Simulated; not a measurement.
**What NbAgO3 (Pm-3m) distorts into**

Wanted: the energy along a soft mode of NbAgO3 (Pm-3m) and the structure at the end.

Calculated with an electronic-structure code; DFT PBEsol, scalar-relativistic, plane waves, PAW; PAW set soft_1.

### 1. Starting point

The structure is cubic, space group Pm-3m (No. 221). Conventional cell: a = 3.950 Å, b = 3.950 Å, c = 3.950 Å, α = 90.00°, β = 90.00°, γ = 90.00°. Nearest to Nb lie 6 O at 1.98 Å. Nearest to Ag lie 12 O at 2.79 Å. Nearest to O lie 2 Nb at 1.98 Å. Farther neighbours and most contacts between anions are not listed.

### 2. Phonons on a q mesh

The cell comes from relaxations at this level that are not shown. Stability and thermal properties need the whole zone. Linear response on a 4×4×4 q mesh gives force constants as far as a supercell of that size would, and the tensors from the zone-centre run are typed in so that the long-range dipole term is interpolated apart.

File input.yaml:

```yaml
crystal:
  lattice:
    - [3.9502618676, 0.0, 0.0]
    - [0.0, 3.9502618676, 0.0]
    - [0.0, 0.0, 3.9502618676]
  atoms:
    - { symbol: Nb, position: [0.0, 0.0, 0.0] }
    - { symbol: Ag, position: [0.5, 0.5, 0.5] }
    - { symbol: O, position: [0.5, 0.0, 0.0] }
    - { symbol: O, position: [0.0, 0.5, 0.0] }
    - { symbol: O, position: [0.0, 0.0, 0.5] }
kpoints:
  mp_grid: { grid: [8, 8, 8] }
hamiltonian:
  xc: pbesol
  pseudopotentials: { kind: paw, paw: { folder: soft_1 }, xc_functional: pbe }
scf:
  occupations: { method: fixed }
output:
  eigenvalues: true
phonons:
  method: dfpt
  qmesh: [4, 4, 4]
  temperatures: { t_max: 1000, t_step: 50 }
  qpath:
    path:
      - [[0.0, 0.0, 0.0], [0.0, 0.5, 0.0], [0.5, 0.5, 0.0], [0.0, 0.0, 0.0], [0.5, 0.5, 0.5], [0.0, 0.5, 0.0]]
      - [[0.5, 0.5, 0.5], [0.5, 0.5, 0.0]]
    npoints: 10
  non_analytic_term:
    high_frequency_dielectric_tensor: [[7.9058, 0.0, 0.0], [0.0, 7.9058, 0.0], [0.0, 0.0, 7.9058]]
    born_effective_charges:
      - { species: Nb, tensor: [[9.7984, 0.0, 0.0], [0.0, 9.7984, 0.0], [0.0, 0.0, 9.7984]] }
      - { species: Ag, tensor: [[1.5883, 0.0, 0.0], [0.0, 1.5883, 0.0], [0.0, 0.0, 1.5883]] }
      - { species: O, tensor: [[-7.6545, 0.0, 0.0], [0.0, -1.8661, 0.0], [0.0, 0.0, -1.8661]] }
      - { species: O, tensor: [[-1.8661, 0.0, 0.0], [0.0, -7.6545, 0.0], [0.0, 0.0, -1.8661]] }
      - { species: O, tensor: [[-1.8661, 0.0, 0.0], [0.0, -1.8661, 0.0], [0.0, 0.0, -7.6545]] }
    source: "zone-centre run at this cell"
```

Command:

```sh
dft run input.yaml --threads 4 --pin off --max-ram 10240MiB --backend cpu --events-out ev --progress --plain --runs-dir out
```

Numbers of over 12 decimals in the logs are rounded to 6 here.

The log of the run:

```text
Engine: dft, aarch64-unknown-linux-gnu
Pseudopotentials: kind: paw
Pseudopotential: Nb, paw, valence charge 13, recommended cutoff 420 eV (normal), soft_1/Nb.paw
Pseudopotential: Ag, paw, valence charge 19, recommended cutoff 420 eV (normal), soft_1/Ag.paw
Pseudopotential: O, paw, valence charge 6, recommended cutoff 420 eV (normal), soft_1/O.paw
Functional definition: PBEsol
  exchange = pbesol_x
  correlation = pbesol_c
Crystal: 5 atoms, lattice volume = 61.642 Å³
Basis set: ecut = 420 eV, 1213 PW (Γ), exchange–correlation on 54×54×54 points (8 copies of the dense FFT grid, shifted against one another)
Bands: 30, of which v1, the nominal top of the filled ones, is band 25 counted from 1 (24 counted from 0)
Symmetry: 48 space group operations
k-points: 35 of 512
Non-local potential: Nb, projectors of the file, l = 0: 3, l = 1: 2, l = 2: 2, l = 3: 1
Non-local potential: Ag, projectors of the file, l = 0: 3, l = 1: 2, l = 2: 2, l = 3: 1
Non-local potential: O, projectors of the file, l = 0: 2, l = 1: 2, l = 2: 1
PAW form: soft (Blöchl's): semilocal exchange-correlation on the pseudo side does not see the compensation charge
PAW frozen core: Nb, regenerated for the run's functional, and the local potential with it (the file was generated under x = pbe(κ = 0.804, μ = 0.219515), c = pbe(β = 0.066725))
PAW frozen core: Ag, regenerated for the run's functional, and the local potential with it (the file was generated under x = pbe(κ = 0.804, μ = 0.219515), c = pbe(β = 0.066725))
PAW frozen core: O, regenerated for the run's functional, and the local potential with it (the file was generated under x = pbe(κ = 0.804, μ = 0.219515), c = pbe(β = 0.066725))
PAW one-centre angular grid: Nb, 590 points (default); XC on 64 Gauss nodes
PAW one-centre angular grid: Ag, 590 points (default); XC on 64 Gauss nodes
PAW one-centre angular grid: O, 110 points (default); XC on 64 Gauss nodes
Initial density: superposition of atomic densities (chi_scale 0.1, normalization cell, long waves kept (reshape's long-wave potential 0.01 eV rms))
Initial wavefunctions: pseudopotential atomic-orbital guess
Functional: x = pbesol(κ = 0.804, μ = 0.123457), c = pbesol(β = 0.046)
SCF iter   1: F=—  HF=-13703.012413 eV  |F-HF|=—  |Δ(HF+E_count)|=         —  Δρ=8.30e-2  dr2=4.71e0  ethr=3.10e-3  ⟨swp⟩=4.0  Hψ=3362  notcnv=0  defer=58
preconditioner: auto → Resta (q_TF=auto, 2.635 Å⁻¹)  ε∞=5.4  [insulator: Δε(μ)=1.488 eV  Ē_g=14.276 eV  n_scr=18 (ndim 8)  ℏωp=29.9 eV  f_vac=0.000  ε∞_Penn≈5.4]
SCF iter   2: F=—  HF=-13701.914535 eV  |F-HF|=—  |Δ(HF+E_count)|=    1.10e0  Δρ=3.82e-2  dr2=4.57e-1  ethr=3.10e-3  ⟨swp⟩=2.7  Hψ=2234  notcnv=0  defer=43
SCF iter   3: F=—  HF=-13701.843326 eV  |F-HF|=—  |Δ(HF+E_count)|=   7.12e-2  Δρ=1.53e-2  dr2=8.94e-2  ethr=9.14e-4  ⟨swp⟩=2.1  Hψ=1593  notcnv=0  defer=82
SCF iter   4: F=—  HF=-13701.841611 eV  |F-HF|=—  |Δ(HF+E_count)|=   1.71e-3  Δρ=4.64e-3  dr2=7.64e-3  ethr=1.79e-4  ⟨swp⟩=2.1  Hψ=1673  notcnv=0  defer=92
SCF iter   5: F=—  HF=-13701.841448 eV  |F-HF|=—  |Δ(HF+E_count)|=   1.63e-4  Δρ=1.17e-3  dr2=5.21e-4  ethr=1.53e-5  ⟨swp⟩=2.0  Hψ=1597  notcnv=0  defer=94
SCF iter   6: F=—  HF=-13701.841617 eV  |F-HF|=—  |Δ(HF+E_count)|=   1.69e-4  Δρ=2.61e-4  dr2=2.68e-5  ethr=1.04e-6  ⟨swp⟩=2.0  Hψ=1791  notcnv=0  defer=93
SCF iter   7: F=—  HF=-13701.841627 eV  |F-HF|=—  |Δ(HF+E_count)|=   9.77e-6  Δρ=3.84e-5  dr2=9.87e-7  ethr=5.36e-8  ⟨swp⟩=2.2  Hψ=1479  notcnv=0  defer=35
SCF iter   8: F=—  HF=-13701.841628 eV  |F-HF|=—  |Δ(HF+E_count)|=   6.28e-7  Δρ=8.22e-6  dr2=3.90e-8  ethr=1.97e-9  ⟨swp⟩=2.5  Hψ=1759  notcnv=0  defer=35
SCF iter   9: F=—  HF=-13701.841628 eV  |F-HF|=—  |Δ(HF+E_count)|=   1.92e-8  Δρ=2.24e-6  dr2=4.16e-9  ethr=7.80e-11  ⟨swp⟩=2.0  Hψ=1677  notcnv=0  defer=35
SCF iter  10: F=—  HF=-13701.841628 eV  |F-HF|=—  |Δ(HF+E_count)|=  2.29e-10  Δρ=4.93e-7  dr2=9.57e-11  ethr=8.32e-12  ⟨swp⟩=2.0  Hψ=1475  notcnv=0  defer=35
SCF iter  11: F=-13701.841628 eV  HF=-13701.841628 eV  |F-HF|=0.00e0  |Δ(HF+E_count)|=  3.64e-12  Δρ=1.27e-7  dr2=6.59e-12  ethr=1.00e-12  ⟨swp⟩=11.3  Hψ=5426  notcnv=0
SCF 1 converged in 11 iterations: F = -13701.841628 eV  dr2 = 6.59e-12
  greatest PAW one-centre occupation: 1.000 electrons in one spin orbital (limit 2), on the Ag atom at site 1 (counted from 0), in its partial waves of l = 0
NSCF: frozen V_eff on 35 k-points
NSCF: frozen V_eff on 125 k-points
DFPT response loops at q = (0, 0, 0) (fractional): preconditioner auto → Resta (q_TF=auto, 2.635 Å⁻¹)  ε∞=6.5 (no band partly filled); β = 1.00, the filter's whole step (`scf.mixing.beta` (0.50) is not read by the response loops at its default; to damp them type it under 1.00, their step now; it binds the ground state too); Broyden in place of MSR1
NSCF: frozen V_eff on 400 k-points
DFPT response loops at q = (0, 0, 0.25) (fractional): mixed as the last ones told, above
NSCF: frozen V_eff on 250 k-points
DFPT response loops at q = (0, 0, -0.5) (fractional): mixed as the last ones told, above
NSCF: frozen V_eff on 640 k-points
DFPT response loops at q = (0, 0.25, 0.25) (fractional): mixed as the last ones told, above
NSCF: frozen V_eff on 400 k-points
DFPT response loops at q = (0, 0.25, -0.5) (fractional): mixed as the last ones told, above
NSCF: frozen V_eff on 250 k-points
DFPT response loops at q = (0, -0.5, -0.5) (fractional): mixed as the last ones told, above
NSCF: frozen V_eff on 1024 k-points
DFPT response loops at q = (0.25, 0.25, 0.25) (fractional): mixed as the last ones told, above
NSCF: frozen V_eff on 640 k-points
DFPT response loops at q = (0.25, 0.25, -0.5) (fractional): mixed as the last ones told, above
NSCF: frozen V_eff on 400 k-points
DFPT response loops at q = (0.25, -0.5, -0.5) (fractional): mixed as the last ones told, above
NSCF: frozen V_eff on 250 k-points
DFPT response loops at q = (-0.5, -0.5, -0.5) (fractional): mixed as the last ones told, above
SCF converged after 11 iterations
Free energy (F): -13701.841628 eV
Harris-Foulkes:  -13701.841628 eV  (|F-HF|=0.00e0)
Internal energy: -13701.841628 eV  (E = F + TS)
E sigma→0 (E₀):  -13701.841628 eV
Fermi energy:    10.717965 eV
--- Per-component energies (eV) ---
  E_band       = -422.876056
  E_kinetic    = 1345.166130
  E_local      = -4078.911941  (includes V_loc(G=0)·N_el)
  E_nonlocal   = 285.634573
  E_hartree    = 1722.390813
  E_xc         = -532.263383
  E_vxc        = -669.622443  (∫ρ·V_xc dr)
  E_paw        = -7385.765861  (= ΣΔE_a)
  E_vpaw       = -749.926686  (= ΣTr[D̂ρ^β])
  E_aug_tail   = 0.002596  (compensation charges beyond the density's cutoff)
  E_ewald      = -5058.711867
  E_core_change = 0.617313  (= ΣΔE_core)
  E_smearing   = -0.000000  (= −TS)
  E_closure    = 0.000000  (closes the sum)
  Σ components = -13701.841628   (vs F -13701.841628, Δ=0.00e0)
--- Band table (eV; the first three rows and the last of 35) ---
  k-point 0: bands = [... 21 lower, 9.2286, 9.5980, 9.5980, 9.5980, 12.3014, 12.3014, 12.3014, 12.3728, ... 1 higher]
  k-point 1: bands = [... 21 lower, 9.4784, 9.6498, 9.6705, 9.6705, 12.2760, 12.7232, 12.7232, 12.7756, ... 1 higher]
  k-point 2: bands = [... 21 lower, 9.3595, 10.0838, 10.0998, 10.0998, 12.2134, 13.6170, 13.6170, 13.6968, ... 1 higher]
  k-point 34: bands = [... 21 lower, 9.4164, 10.3595, 10.3595, 10.3595, 14.0650, 15.9615, 15.9615, 15.9615, ... 1 higher]
--- Phonons (Γ-DFPT): 4 representative perturbations + reference (Σ response iterations 12) ---
  ASR residual: 3.397e-4 → 0.000e0 eV/Å²; symmetrization residual: 9.013e-6 eV/Å²
  ASR residual per site (eV/Å²): 2.14e-4 5.03e-5 3.40e-4 3.40e-4 3.40e-4
  Γ frequencies (cm⁻¹): -179.23 -179.23 -179.23 0.00 0.00 0.00 56.28 56.28 56.28 105.96 105.96 105.96 499.00 499.00 499.00
--- Phonons (arbitrary-q DFPT): 10 irreducible q on the 4×4×4 mesh ---
  q = [0.0000, 0.0000, 0.0000] (star 1, of the zone-centre solve; hermiticity 1.79e-6, symmetrization 1.47e-12): -179.23 -179.23 -179.23 -0.00 0.00 0.00 56.28 56.28 56.28 105.96 105.96 105.96 499.00 499.00 499.00
  q = [0.0000, 0.0000, 0.2500] (star 6, 9 solved perturbations in 1560 linear systems a pass and spin channel, the states on 200 of 512 k-point pairs; hermiticity 5.00e-7, symmetrization 1.36e-12): -138.78 -138.78 34.15 34.15 55.82 55.82 59.67 127.94 181.05 189.84 189.84 372.64 492.01 492.01 811.16
  q = [0.0000, 0.0000, -0.5000] (star 3, 9 solved perturbations in 975 linear systems a pass and spin channel, the states on 125 of 512 k-point pairs; hermiticity 4.27e-7, symmetrization 1.42e-12): -122.50 -122.50 41.51 41.51 48.94 48.94 73.27 142.37 228.17 257.79 257.79 410.27 482.22 482.22 825.60
  q = [0.0000, 0.2500, 0.2500] (star 12, 9 solved perturbations in 2460 linear systems a pass and spin channel, the states on 320 of 512 k-point pairs; hermiticity 6.89e-7, symmetrization 9.09e-14): -95.81 -35.48 34.90 43.01 49.21 158.42 164.01 164.87 201.90 232.91 257.08 375.25 483.85 533.85 841.95
  q = [0.0000, 0.2500, -0.5000] (star 12, 15 solved perturbations on 200 of 512 k-point pairs; hermiticity 4.71e-7, symmetrization 9.24e-15): -88.67 -76.76 41.63 42.29 44.14 165.38 179.82 201.61 256.42 256.47 323.61 398.82 472.57 534.51 859.52
  q = [0.0000, -0.5000, -0.5000] (star 3, 9 solved perturbations in 975 linear systems a pass and spin channel, the states on 125 of 512 k-point pairs; hermiticity 4.53e-7, symmetrization 1.68e-13): -162.33 -85.56 40.84 40.84 43.19 201.22 201.22 255.16 255.16 358.20 358.20 383.27 459.32 538.82 884.31
  q = [0.2500, 0.2500, 0.2500] (star 8, 4 solved perturbations in 1376 linear systems a pass and spin channel, the states on 512 of 512 k-point pairs; hermiticity 6.62e-7, symmetrization 7.72e-13): -46.37 33.67 33.67 42.03 42.03 42.24 212.84 212.84 234.91 294.93 294.93 373.42 519.94 519.94 869.18
  q = [0.2500, 0.2500, -0.5000] (star 12, 9 solved perturbations in 2460 linear systems a pass and spin channel, the states on 320 of 512 k-point pairs; hermiticity 3.85e-7, symmetrization 6.92e-13): -92.80 21.27 40.29 41.95 45.18 60.69 207.40 228.81 313.24 314.84 331.37 389.80 506.05 524.01 886.52
  q = [0.2500, -0.5000, -0.5000] (star 6, 9 solved perturbations in 1560 linear systems a pass and spin channel, the states on 200 of 512 k-point pairs; hermiticity 4.27e-7, symmetrization 1.43e-13): -159.11 -35.81 -35.81 44.71 44.71 46.08 214.69 317.54 317.54 360.89 360.89 377.00 497.44 516.67 906.48
  q = [-0.5000, -0.5000, -0.5000] (star 1, 4 solved perturbations in 350 linear systems a pass and spin channel, the states on 125 of 512 k-point pairs; hermiticity 6.18e-8, symmetrization 1.13e-12): -155.93 -155.93 -155.93 48.51 48.51 48.51 334.11 334.11 334.11 370.49 370.49 370.49 492.61 492.61 923.82
  sum rule: each row above includes the acoustic sum rule's correction from the zone centre's row sums; it moved no ω² by more than (2.40 cm⁻¹)²
  mesh force constants: q→R imaginary residual 7.60e-19; ASR residual 3.397e-4 → 0.000e0 eV/Å²; symmetrization residual 1.421e-14 eV/Å²
  interpolated dispersion: 63 rows × 15 modes
  density of states and harmonic sums: on the 16×16×16 q-mesh, interpolated from the force constants of a 4×4×4 supercell (with the dipole–dipole term of supplied tensors)
  largest difference from the sums on the solved wave vectors: F 3.46e-2 eV, S 5.83e-5 and C_V 2.35e-5 eV/K
  zero-point energy: 0.229812 eV/cell   skipped modes (ω ≤ 0): 286, of them read as no rigid motion or as one in doubt: 283 (1.584e0 modes/cell left out, lowest -179.23 cm⁻¹)   left out of the sums: 1.06e-1 of the cell's modes: C_V's classical limit lies that fraction below 3 k_B per atom; for a crystal, a wire or a layer, F and S can be off by more, and a phonons.interpolated_qmesh denser along its periods is the remedy for the sampling
```

It took 12 min on 4 threads of Arm Neoverse V2, shared host; peak memory 2.3 GiB; 47 min of CPU time.

In the SCF lines HF is the Harris–Foulkes energy and dr2 the Hartree energy of the density residual, in eV; the loop may stop once dr2 is under the threshold and the program's other checks hold. Hψ counts applications of the Hamiltonian.

This step gave:

| Property | Result |
| --- | --- |
| gap on the k-mesh | 1.403 eV |
| volume per atom | 12.33 Å³ |
| sum-rule residual before enforcement | 3.40e-4 eV/Å² |
| lowest frequency on the path | -179.2 cm⁻¹ |
| point group | m-3m |
| highest frequency on the path or at a solved wavevector | 923.8 cm⁻¹ |
| highest optical mode at the zone centre (no LO-TO term) | 499 cm⁻¹ |
| lowest optical zone-centre mode | -179.2 cm⁻¹ |
| lowest mode on the q mesh (acoustic modes at Γ apart) | -179.2 cm⁻¹ |

Frequencies (cm⁻¹) solved at each irreducible wavevector; negative means imaginary. Frequencies by wavevector, by row:

| q in reciprocal lattice units | star | mode 1 | mode 2 | mode 3 | mode 4 | mode 13 | mode 14 | mode 15 |
| --- | --- | --- | --- | --- | --- | --- | --- | --- |
| 0 0 0 | 1 | -179.2 | -179.2 | -179.2 | 0 | 499 | 499 | 499 |
| 0 0 0.25 | 6 | -138.8 | -138.8 | 34.1 | 34.1 | 492 | 492 | 811.2 |
| 0 0 -0.5 | 3 | -122.5 | -122.5 | 41.5 | 41.5 | 482.2 | 482.2 | 825.6 |
| 0 0.25 0.25 | 12 | -95.8 | -35.5 | 34.9 | 43 | 483.9 | 533.9 | 842 |
| 0 0.25 -0.5 | 12 | -88.7 | -76.8 | 41.6 | 42.3 | 472.6 | 534.5 | 859.5 |
| 0 -0.5 -0.5 | 3 | -162.3 | -85.6 | 40.8 | 40.8 | 459.3 | 538.8 | 884.3 |
| 0.25 0.25 0.25 | 8 | -46.4 | 33.7 | 33.7 | 42 | 519.9 | 519.9 | 869.2 |
| 0.25 0.25 -0.5 | 12 | -92.8 | 21.3 | 40.3 | 42 | 506.1 | 524 | 886.5 |
| 0.25 -0.5 -0.5 | 6 | -159.1 | -35.8 | -35.8 | 44.7 | 497.4 | 516.7 | 906.5 |
| -0.5 -0.5 -0.5 | 1 | -155.9 | -155.9 | -155.9 | 48.5 | 492.6 | 492.6 | 923.8 |

Interpolated from a 4×4×4 q mesh, with the LO-TO term (at Γ the limit along the path; where Γ stands inside the path, tables give the limit on arrival). Phonon branches along the path, in cm⁻¹:

| point | branch 1 | branch 2 | branch 3 | branch 4 | branch 12 | branch 13 | branch 14 | branch 15 |
| --- | --- | --- | --- | --- | --- | --- | --- | --- |
| Γ | -179 | -179 | 0 | 0 | 344 | 499 | 499 | 787 |
| halfway | -139 | -139 | 34 | 34 | 373 | 492 | 492 | 811 |
| X | -122 | -122 | 42 | 42 | 410 | 482 | 482 | 826 |
| halfway | -89 | -77 | 42 | 42 | 399 | 473 | 534 | 860 |
| M | -162 | -86 | 41 | 41 | 383 | 459 | 539 | 884 |
| halfway | -96 | -36 | 35 | 43 | 375 | 484 | 534 | 842 |
| Γ | -179 | -179 | 0 | 0 | 344 | 499 | 499 | 787 |
| halfway | -46 | 34 | 34 | 42 | 373 | 520 | 520 | 869 |
| R | -156 | -156 | -156 | 48 | 370 | 493 | 493 | 924 |
| halfway | -93 | 21 | 40 | 42 | 390 | 506 | 524 | 886 |
| X | -122 | -122 | 42 | 42 | 410 | 482 | 482 | 826 |
| jump to R | -156 | -156 | -156 | 48 | 370 | 493 | 493 | 924 |
| halfway | -159 | -36 | -36 | 45 | 377 | 497 | 517 | 906 |
| M | -162 | -86 | 41 | 41 | 383 | 459 | 539 | 884 |

Symmetry leaves 10 wavevectors to solve. The lowest mode among them, the acoustic zeros apart, lies at Γ and is imaginary, 179.2i cm⁻¹, so the energy falls along it.

### 3. The mode frozen in, largest atomic shift 0 Å

The mode followed lies at Γ with frequency 179.2i cm⁻¹ and is 3-fold degenerate, the softest among the wavevectors solved. At small amplitude the distorted cell has space group no. 38 by a symmetry search on the positions. The undistorted cell that holds it gives the zero of energy on the same k mesh.

input.yaml, the sections that differ from step 2:

```yaml
scf:
  occupations: { method: gaussian, width: 0.02 }
output:
  forces: true
  stress: true
  eigenvalues: true
# crystal, kpoints, hamiltonian: as in step 2
# phonons: removed
```

The log of the run:

```text
[...]
Crystal: 5 atoms, lattice volume = 61.642 Å³
Basis set: ecut = 420 eV, 1213 PW (Γ), exchange–correlation on 54×54×54 points (8 copies of the dense FFT grid, shifted against one another)
Bands: 30, of which v1, the nominal top of the filled ones, is band 25 counted from 1 (24 counted from 0)
Symmetry: 48 space group operations
[...]
k-points: 35 of 512
[...]
--- Band table (eV; the first three rows and the last of 35) ---
  k-point 0: bands = [... 21 lower, 9.2285, 9.5979, 9.5979, 9.5979, 12.3014, 12.3014, 12.3014, 12.3728]
  k-point 1: bands = [... 21 lower, 9.4783, 9.6498, 9.6705, 9.6705, 12.2760, 12.7233, 12.7233, 12.7755]
  k-point 2: bands = [... 21 lower, 9.3594, 10.0838, 10.0997, 10.0997, 12.2134, 13.6171, 13.6171, 13.6968]
  k-point 34: bands = [... 21 lower, 9.4164, 10.3594, 10.3594, 10.3594, 14.0650, 15.9615, 15.9615, 15.9615]
[key lines of the parts left out:]
SCF converged after 8 iterations
Free energy (F): -13701.841628 eV
Fermi energy:    11.419629 eV
P = ⅓ Tr σ = -0.0093 GPa (-0.093 kbar)
```

The job ended after 1.1 s (4 threads; peak memory 0.38 GiB; 3.9 s of CPU time).

Numbers from this step:

```
pressure                         : -0.009276 GPa
energy from the undistorted cell : 0 meV/atom
```

At this level the gap is 1.40 eV on the k-mesh of the self-consistent run, which can miss the band edges.

### 4. The mode frozen in, largest atomic shift 0.08 Å

The atoms are moved along the unstable eigenvector, the largest shift by 0.08 Å, with the cell fixed.

input.yaml, the sections that differ from step 3:

```yaml
crystal:
  lattice:
    - [3.9502618676, 0.0, 0.0]
    - [0.0, 3.9502618676, 0.0]
    - [0.0, 0.0, 3.9502618676]
  atoms:
    - { symbol: Nb, position: [0.0, -0.0062703273, -0.0062703273] }
    - { symbol: Ag, position: [0.5, 0.4993609718, 0.4993609718] }
    - { symbol: O, position: [0.5, 0.0143202006, 0.0143202006] }
    - { symbol: O, position: [0.0, 0.5120799045, 0.0143202006] }
    - { symbol: O, position: [0.0, 0.0143202006, 0.5120799045] }
# kpoints, hamiltonian, scf, output: as in step 3
```

The log of the run:

```text
[...]
Crystal: 5 atoms, lattice volume = 61.642 Å³
Basis set: ecut = 420 eV, 1213 PW (Γ), exchange–correlation on 54×54×54 points (8 copies of the dense FFT grid, shifted against one another)
Bands: 30, of which v1, the nominal top of the filled ones, is band 25 counted from 1 (24 counted from 0)
Symmetry: 4 space group operations
[...]
k-points: 105 of 512 (time reversal used)
[...]
--- Band table (eV; the first three rows and the last of 105) ---
  k-point 0: bands = [... 21 lower, 9.3726, 9.4290, 9.4676, 9.5219, 12.3574, 12.4267, 12.5761, 12.6486]
  k-point 1: bands = [... 21 lower, 9.4155, 9.6233, 9.6422, 9.7180, 12.4707, 12.7438, 12.8989, 12.9739]
  k-point 2: bands = [... 21 lower, 9.3270, 10.0468, 10.0536, 10.1315, 12.4292, 13.6641, 13.7375, 13.7687]
  k-point 104: bands = [... 21 lower, 9.4109, 10.3190, 10.3527, 10.3658, 13.9869, 15.9767, 16.0037, 16.0235]
[key lines of the parts left out:]
SCF converged after 8 iterations
Free energy (F): -13701.857456 eV
Fermi energy:    11.532139 eV
P = ⅓ Tr σ = 0.6469 GPa (6.469 kbar)
```

The job ended after 5.1 s (4 threads; peak memory 0.49 GiB).

This step gave:

* pressure: 0.6469 GPa
* gap on the k-mesh: 1.651 eV
* energy from the undistorted cell: -3.166 meV/atom

The energy, extrapolated to zero smearing, is -3.17 meV/atom against the undistorted cell.

The run ends at a pressure of 0.65 GPa, with forces up to 0.12 eV/Å.

(Continued in part 2 of 3.)

[Logs are printed without paths, hosts, clocks, repeated set-up lines and the standing remarks that a program may print on its own settings, such as how far it seeks lower states.]

[Hosts, paths, dates, database ids (printed as entryN), source tags and the programs' standing remarks are cut or masked in the printed files.]
